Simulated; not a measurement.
# GaN (F-43m): free strain along [010] against strain, fitted and tested on a withheld row

System: GaN (F-43m), 1 N and 1 Ga in the cell. From the study “GaN (F-43m): modes against uniaxial strain along [001]”.

Method: DFT LDA, scalar-relativistic, plane waves, PAW; PAW set soft_1. Settings shared by all rows: cutoff 420 eV. The PAW files were made for PBE; the program adapts parts of them to the functional of the run, but their partial waves stay those of PBE, an approximation that was not tested in this session. Only the zone centre was solved, so an instability at another wavevector cannot show here.

Stress is positive in compression; energies are extrapolated to zero smearing, and E0 is that at rest; the edges not held and the atoms are relaxed in each cell.

The table, with one value held back:

```
strain (%)  free strain along [010] (%)
        -4                        1.485
        -3                            ?
        -2                        0.726
        -1                        0.358
         0                        0.000
         1                       -0.349
         2                       -0.689
         3                       -1.019
         4                       -1.339
```

**Question.** What free strain along [010] should the row at strain = -3 % hold? Fit a suitable law to the other rows.

**Law.** A free edge answers a strain in proportion at first, so a cubic holds the ratio and its change. In symbols, y = c0 + c1 x + c2 x² + c3 x³, both in %, with free strain along [010] in %.

**Fit.** Least squares on 8 rows gives c0 = 6.3112e-5, c1 = -0.35386, c2 = 0.0045615 and c3 = 5.3695e-5.

```
strain (%)  computed      fit  computed − fit
        -4     1.485   1.4851         -0.0001
        -2     0.726   0.7256          0.0004
        -1     0.358   0.3584         -0.0004
         0     0.000   0.0001         -0.0001
         1    -0.349  -0.3492          0.0002
         2    -0.689  -0.6890          0.0000
         3    -1.019  -1.0190          0.0000
         4    -1.339  -1.3390          0.0000
```

At zero strain the ratio is −c1 = 0.354, the Poisson ratio for this pair of directions.

**Prediction.** At strain = -3 % the law predicts 1.1012 %. The computed value is 1.102 %, 0.0008 above the prediction (0.1 % of it). The row lies between fitted rows, so this is an interpolation. The miss is 3.4 times the rms residual of the fit, 0.0002.

Measured cost of this study's runs, whether or not they are used above (LDA, GaN, 2 atoms, cutoff 420 eV), all on 4 threads of Arm Neoverse V1, shared host:

| run | k-mesh | runs | wall time |
| --- | --- | --- | --- |
| cell relaxation | 10×10×10 | 1 | 4.2 s |
| cell relaxation | 12×12×12 | 9 | 1.7 to 8.7 s each |
| DFPT phonons | 12×12×12 | 9 | 22 to 76 s each |

[Logs are printed without paths, hosts, clocks, repeated set-up lines and the standing remarks that a program may print on its own settings, such as how far it seeks lower states.]

[Hosts, paths, dates, database ids (printed as entryN), source tags and the programs' standing remarks are cut or masked in the printed files.]
